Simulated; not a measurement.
# WSe2 (layers cut from the bulk crystal): the gap up the ladder of methods, part 2 of 2

What gap does each level of theory give for WSe2 (layers cut from the bulk crystal), and in what time?

Density functionals, hybrids and G0W0, plane waves, PAW. Known limits of the many-body steps: finite bands, screening cutoff and k mesh; no spin-orbit coupling in G0W0; screening cutoff under 40 eV in some runs.

So far. Step 3 (PBEsol+SOC on the 6×6×1 mesh): Over mesh and listed points the gap is 1.060 eV, from k = Γ to k = (0.167, 0.167, 0.000). The least direct gap found is 1.522 eV, at k = (0.333, 0.333, 0.000). PBEsol+SOC against PBEsol: 1.060 − 1.125 = −0.065 eV, with the same mesh, set of files (read in its fully relativistic form for the spin-orbit run) and cutoff, and both edges at the same k points.

### Step 5. G0W0@PBEsol, 6×6×1 mesh, 510 empty bands, screening to 70 eV, PAW set soft_1 files

G0W0 replaces the xc potential by a self-energy built once from the orbitals of the start. Levels are corrected in the window of bands that the input names, at points of the mesh.

This step: G0W0 on PBEsol, plane waves, PAW; PAW set soft_1.

File input.yaml:

```yaml
crystal:
  lattice:
    - [3.2356349144, 0.0, 0.0]
    - [-1.6178174572, 2.8021420333, 0.0]
    - [0.0, 0.0, 42.3]
  atoms:
    - { symbol: Se, position: [0.3333333333, 0.6666666667, 0.3868597119] }
    - { symbol: W, position: [0.6666666667, 0.3333333333, 0.4265890927] }
    - { symbol: Se, position: [0.3333333333, 0.6666666667, 0.4663329842] }
    - { symbol: Se, position: [0.6666666667, 0.3333333333, 0.5336670158] }
    - { symbol: W, position: [0.3333333333, 0.6666666667, 0.5734109073] }
    - { symbol: Se, position: [0.6666666667, 0.3333333333, 0.6131402881] }
  periodic: [true, true, false]
kpoints:
  mp_grid: { grid: [6, 6, 1] }
hamiltonian:
  xc: pbesol
  pseudopotentials: { kind: paw, paw: { folder: soft_1 }, xc_functional: pbe }
scf:
  occupations: { method: fixed }
  convergence: { dr2_threshold: 1.0e-10 }
gw:
  n_empty_bands: 510
  ecut_chi: 70.0
  qp_bands: [v2, c2]
  qp_kpoints: band_edges
  screening: { model: contour_deformation }
```

Launch:

```sh
dft run input.yaml --threads 2 --pin off --max-ram 92160MiB --backend cuda --events-out ev --progress --plain --runs-dir out --devices 1 --max-vram 13GiB
```

Numbers of over 12 decimals in the logs are rounded to 6 here.

The program printed:

```text
GPUs: using 1 of 1 available (devices: 1).
[...]
GPU FFT provider: cuFFT
GPU libraries: cuBLAS 13.8.2, cuFFT 12.4.0, cuSOLVER 12.3.4
Crystal: 6 atoms, lattice volume = 383.522 Å³
Basis set: ecut = 420 eV, 7641 PW (Γ)
Bands: 56, of which v1, the nominal top of the filled ones, is band 46 counted from 1 (45 counted from 0)
Symmetry: 12 space group operations
[...]
k-points: 7 of 36
[...]
1    48     -2.7226   -13.2747    -3.6771   -17.5025  0.7482    -2.1638    -2.1720  root
[...]
6    45     -5.2427   -18.1768     0.6243   -17.5505  0.7454    -5.2447    -5.2447  root
     6    46     -5.0278   -18.5888     0.5215   -18.1153  0.7459    -4.9798    -4.9797  root
     6    47     -3.2756   -15.6061    -3.7307   -19.9791  0.7413    -2.6239    -2.6334  root
     6    48     -3.2756   -15.6061    -3.7307   -19.9791  0.7413    -2.6239    -2.6334  root
[key lines of the parts left out:]
SCF converged after 14 iterations
Free energy (F): -42215.496775 eV
Fermi energy:    -4.856275 eV
```

Elapsed: 32 s, on 1 × NVIDIA H100 80GB HBM3 (shared by 6 runs) with 2 threads of AMD EPYC 7R13 (Zen 3), shared host; peak memory 2 GiB; 43 s of CPU time.

Numbers from this step:

```yaml
bands_summed: 556
plane_waves_in_the_screening_matrix: 501
g0w0_gap_over_the_corrected_points: 1.566 eV
k_of_the_valence_top: 0, 0, 0
k_of_the_conduction_bottom: 0.1667, 0.1667, 0
starting_gap_on_the_mesh: 1.125 eV
z_at_the_valence_top: 0.7522
z_at_the_conduction_bottom: 0.7564
least_direct_g0w0_gap_over_the_corrected_points: 2.346 eV
```

Over 5 of 7 irreducible mesh points the G0W0 gap is 1.566 eV, from k = Γ to k = (0.167, 0.167, 0.000). The PBEsol gap of this run on the mesh is 1.125 eV. The two states that bound the G0W0 gap lie that far apart at the start, so the correction of the gap is 1.566 − 1.125 = +0.441 eV.

### Step 6. All levels together

Each gap is the least one over the points named; times are wall times on shared hosts, not benchmarks. A G0W0 time includes the run's own self-consistent start. Runs with listed points see these and the mesh alone, so an edge that moves elsewhere is missed. Rows marked * are further runs, not shown as steps, whose inputs differ from the G0W0 step on the same start in the columns given; solver thresholds can differ too.

| level | mesh | files, cutoff | bands summed, screening | points | gap (eV) | valence top | conduction bottom | least direct gap (eV) | time |
| --- | --- | --- | --- | --- | --- | --- | --- | --- | --- |
| PBEsol | 6×6×1 | soft_1 PAW, 420 eV | - | mesh and path | 1.125 | Γ | (0.167, 0.167, 0.000) | 1.752 | 6.6 s |
| PBEsol+SOC | 6×6×1 | soft_1 PAW, 420 eV | - | mesh and listed points | 1.060 | Γ | (0.167, 0.167, 0.000) | 1.522 | 13 s |
| HSE06 | 6×6×1 | soft_1 PAW, 420 eV | - | mesh and listed points | 1.648 | Γ | (0.167, 0.167, 0.000) | 2.253 | 35 s |
| G0W0@PBEsol* | 6×6×1 | soft_1 PAW, 420 eV | 250, 38 eV | 5 of 7 irreducible mesh points | 1.501 | Γ | (0.167, 0.167, 0.000) | 2.371 | 14 s |
| G0W0@PBEsol | 6×6×1 | soft_1 PAW, 420 eV | 556, 70 eV | 5 of 7 irreducible mesh points | 1.566 | Γ | (0.167, 0.167, 0.000) | 2.346 | 32 s |

### Step 7. Outcome

```
PBEsol, over mesh and path                                          : 1.125 eV
PBEsol+SOC, over mesh and listed points                             : 1.060 eV
HSE06, over mesh and listed points                                  : 1.648 eV
G0W0@PBEsol (556 bands, 6×6×1), over 5 of 7 irreducible mesh points : 1.566 eV
known limits                                                        : finite bands, screening cutoff and k mesh; no spin-orbit coupling in G0W0; screening cutoff under 40 eV in some runs
```

In words: The rows run from 1.060 eV (PBEsol+SOC) to 1.648 eV (HSE06). They differ in bands and screening cutoff of G0W0 and the points over which the gap was sought as well as in level, so only pairs that share these are like for like. PBEsol+SOC against PBEsol: 1.060 − 1.125 = −0.065 eV, with the same mesh, set of files (read in its fully relativistic form for the spin-orbit run) and cutoff, and both edges at the same k points. The spin-orbit run sees mesh and listed points alone, so its gap is an upper bound: the coupling can move an edge off these points, and the change over the zone, its sign included where it is small, is not known. HSE06 against PBEsol: 1.648 − 1.125 = +0.523 eV, with the same mesh, files and cutoff, and both edges at the same k points. G0W0@PBEsol (556 bands, 6×6×1) moves the gap of its own start on the mesh by 1.566 − 1.125 = +0.441 eV, between the same two levels. Both edges that PBEsol shows over mesh and path lie at k points where levels were corrected. Levels at other points were not corrected, so a lower G0W0 gap elsewhere in the zone is not ruled out. What spin-orbit coupling does to the G0W0 levels was not computed, so no sum with the G0W0 gap is formed. For G0W0@PBEsol: from 250 bands and 38 eV to 556 bands and 70 eV the gap moves by 1.566 − 1.501 = +0.065 eV; bands and screening cutoff rise together, so their parts are not told apart. Two runs can't test a law of convergence, so the limit is not known. The G0W0 runs are scalar-relativistic. No pair of G0W0 runs that differ in the mesh alone is shown (6×6×1 is a supercell whose nearest images lie 19 Å apart), so the error from the mesh is not known here. G0W0 is shown with one set of atomic data (soft_1 PAW), so the error from the files is not known here. A screening cutoff under 40 eV is crude: G0W0@PBEsol with 250 bands at 38 eV.

[Paths, hosts, dates, memory and timing lines, banners, echoed tables and standing remarks are left out of the program output.]

[Logs are printed without paths, hosts, clocks, repeated set-up lines and the standing remarks that a program may print on its own settings, such as how far it seeks lower states.]

[Runs of the session that timed out or met a known fault of the program may be left out.]

[Cells called generated may have been cut or substituted from an entry of the Crystallography Open Database or the Materials Project.]

[Hosts, paths, dates, database ids (printed as entryN), source tags and the programs' standing remarks are cut or masked in the printed files.]
